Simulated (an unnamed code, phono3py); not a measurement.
Entries from a set of simulations; values are calculated unless marked as measured.

### Heat carried by phonons in CeO2 (Fm-3m)

Symmetry: Fm-3m, No. 225, cubic system. The conventional cell has a = 5.398 Å, b = 5.398 Å, c = 5.398 Å, α = 90.00°, β = 90.00°, γ = 90.00°. Ce has 8 O at 2.34 Å nearest. O has 4 Ce at 2.34 Å nearest. Farther neighbours and most contacts between anions are not listed.

```yaml
method: DFT PBEsol, scalar-relativistic, plane waves, PAW
program: unnamed code
settings_of_one_run: cutoff 420 eV, 6×6×6 k-mesh, fixed occupations, third order supercell 3×3×3, pair cutoff 2.849 Å, distances inside cutoff 2, atoms in the supercell 81, q-mesh of the transport sums 19×19×19, isotopes natural, dipole term asked on, 6×6×6 q-mesh
cost: 6 runs, 35 min in all on 16 threads of Arm Neoverse N1, shared host (the runs of this entry)
notes: The program’s warnings: phonon interpolation lacks quadrupole term and rigid motions undeclared. The first rung (24 atoms, cutoff 2.85 Å) gave 15.2 W/(m K) by relaxation time for 0.17 times the cost of the last; the two share the cutoff and differ in supercell or meshes, so the cutoff itself is not tested. A measured thermal conductivity near room temperature is 10.8 W/m/K (arXiv:1611.05481); the calculated 15.6 W/m/K differs by +44 %. Four-phonon, defect and boundary scattering, which are left out, would lower the calculated value; thermal expansion is left out too. The conductivities include the coherence part between close branches; the shares for grains, isotopes, branches and paths are of the relaxation-time populations alone. Cubic couplings among atoms farther apart than the pair cutoff are dropped, and neither the cutoff nor the q-mesh was shown to be converged here.
highest_frequency: 572.5 cm⁻¹
debye_temperature_from_the_second_moment: 613 K
kappa_at_300_k_relaxation_time: 16.28 W/m/K
mean_free_path_at_half_of_kappa: 15.1 nm
share_of_kappa_above_the_three_lowest_branches: 0.272
```

The lattice of CeO2 conducts 16.3 W/(m K) at 300 K by PBEsol (mean over directions). Above 300 K the relaxation-time κ falls as T^-0.96, near the 1/T law of three-phonon scattering.

[Logs are printed without paths, hosts, clocks, repeated set-up lines and the standing remarks that a program may print on its own settings, such as how far it seeks lower states.]

[Hosts, paths, dates, database ids (printed as entryN), source tags and the programs' standing remarks are cut or masked in the printed files.]

[A step with changed settings may run another functional than the one named; its input shows which.]

[Pressures of single members of a volume series are the stress at the run's cutoff; with an incomplete basis they can lie off −dE/dV of the same runs, and they are not shown converged.]
